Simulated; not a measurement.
# Magnetic state of EuMn2As2 from several starts

Wanted: the moments of EuMn2As2 and the energy of each order that was tried.

Program: an electronic-structure code. Level of theory: PBEsol with U = 3.6 eV on Eu f; plane-wave spin-polarised DFT, collinear, default PAW files, self-consistent single point. Results are calculated unless marked as measured.

## 1. Starting point

It takes space group P-3m1 (No. 164, trigonal). Conventional cell: a = 4.287 Å, b = 4.287 Å, c = 7.225 Å, α = 90.00°, β = 90.00°, γ = 120.00°. Nearest to Eu lie 6 As at 3.11 Å. Nearest to Mn lie 4 As at 2.60 to 2.62 Å. Nearest to As lie 4 Mn at 2.60 to 2.62 Å and 3 Eu at 3.11 Å. Farther neighbours are not listed.

## 2. Run 1 (ferro +++)

The first start has every moment pointing the same way.

input.yaml reads:

```yaml
crystal:
  lattice:
    - [4.287, 0.0, 0.0]
    - [-2.1435, 3.712650906, 0.0]
    - [0.0, 0.0, 7.225]
  atoms:
    - { symbol: Eu, position: [0.0, 0.0, 0.0], spin: 7.0 }
    - { symbol: Mn, position: [0.3333333333, 0.6666666667, 0.62], spin: 3.5 }
    - { symbol: Mn, position: [0.6666666667, 0.3333333333, 0.38], spin: 3.5 }
    - { symbol: As, position: [0.3333333333, 0.6666666667, 0.26] }
    - { symbol: As, position: [0.6666666667, 0.3333333333, 0.74] }
magnetization:
  spin_polarized: true
kpoints:
  mp_grid: { grid: [10, 10, 6] }
hamiltonian:
  xc: pbesol
  hubbard:
    sites: [{ species: Eu, l: f, u_eff: 3.6 }]
    projectors: ortho-atomic
scf:
  occupations: { method: fermi_dirac, width: 0.05 }
  lower_state_search: "off"
checkpoint:
  write: ground.run
  compress: false
  write_wavefunctions: false
  write_every: 100000
```

On the command line:

```console
> dft run input.yaml --threads 4 --pin off --max-ram 8192MiB --backend cpu --events-out ev --progress --plain --runs-dir out
```

The runs that follow: start 2: ferri ++−; start 3: antiferro q=(0,1/2,0) +−+−+−; order 4, typed as antiferro q=(0,1/2,0) +−+−−+; start 5: antiferro q=(0,1/2,0) +−−++−; the states side by side; do the couplings give these energies?. Settings of the main run: cutoff 420 eV, 10×10×6 k-mesh, Fermi-Dirac occupations, smearing width 0.05 eV, search for lower states off, start orbitals atoms, PAW set soft 2.

In doubt: couplings from runs with rigid moments are approximate, which bears on exchange couplings and what follows from them.

**Question.** What will these runs give for the largest site moment in that state and net moment a cell in that state?

The site moments add up to 6.80 μB, near the cell's 7.00 μB; the rest lies between the atoms. Of the runs that finished, the ferrimagnetic state from the start «ferri ++−» lies lowest, with moments up to 6.85 μB, 29 meV a magnetic atom below the next, an antiferromagnetic state. The moments on Eu and Mn change by no more than 1 % between the orders, so they keep their size.

```
lowest state found                : ferrimagnetic (started as ferri ++−)
largest site moment in that state : 6.85 μB
net moment a cell in that state   : 7 μB
next state                        : antiferromagnetic, 29.3 meV a magnetic atom higher
```

A coupling run on the lowest state with moments reads a negative rotation (-1.1 meV a cell at q = (0.00, 0.10, 0.00) of its cell, a point of a coarse mesh), so another order, collinear or not, may lie lower; for orders in the ranking the self-consistent energies outweigh this reading. The couplings rank the orders as the self-consistent runs do; the largest miss is 54.2 meV, on an order at 226 meV.

Measured cost of this study's runs, whether or not they are used above (PBEsol+U, spin-polarised, EuMn2As2, cutoff 420 eV), all on 4 threads of Arm Neoverse V2, shared host:

| run | atoms | k-mesh | runs | wall time |
| --- | --- | --- | --- | --- |
| SCF | 5 | 10×10×6 | 2 | 22 to 39 s each |
| SCF | 10 | 10×5×6 | 3 | 1.9 to 3.6 min each |
| SCF, exchange couplings and bands, from a saved state | 5 | 10×10×6 | 1 | 2.6 min |

Each time is that of one step. Some steps read the files of earlier runs, which need not all be listed here.

[Logs and program files are shortened in this print: banners, set-up blocks, solver, clock and traceback lines can be left out without a mark of their own.]

[Logs are printed without paths, hosts, clocks, repeated set-up lines and the standing remarks that a program may print on its own settings, such as how far it seeks lower states.]

[Hosts, paths, dates, database ids (printed as entryN), source tags and the programs' standing remarks are cut or masked in the printed files.]

[Where a cell is said to come from a database of computed structures, the database is the Materials Project.]
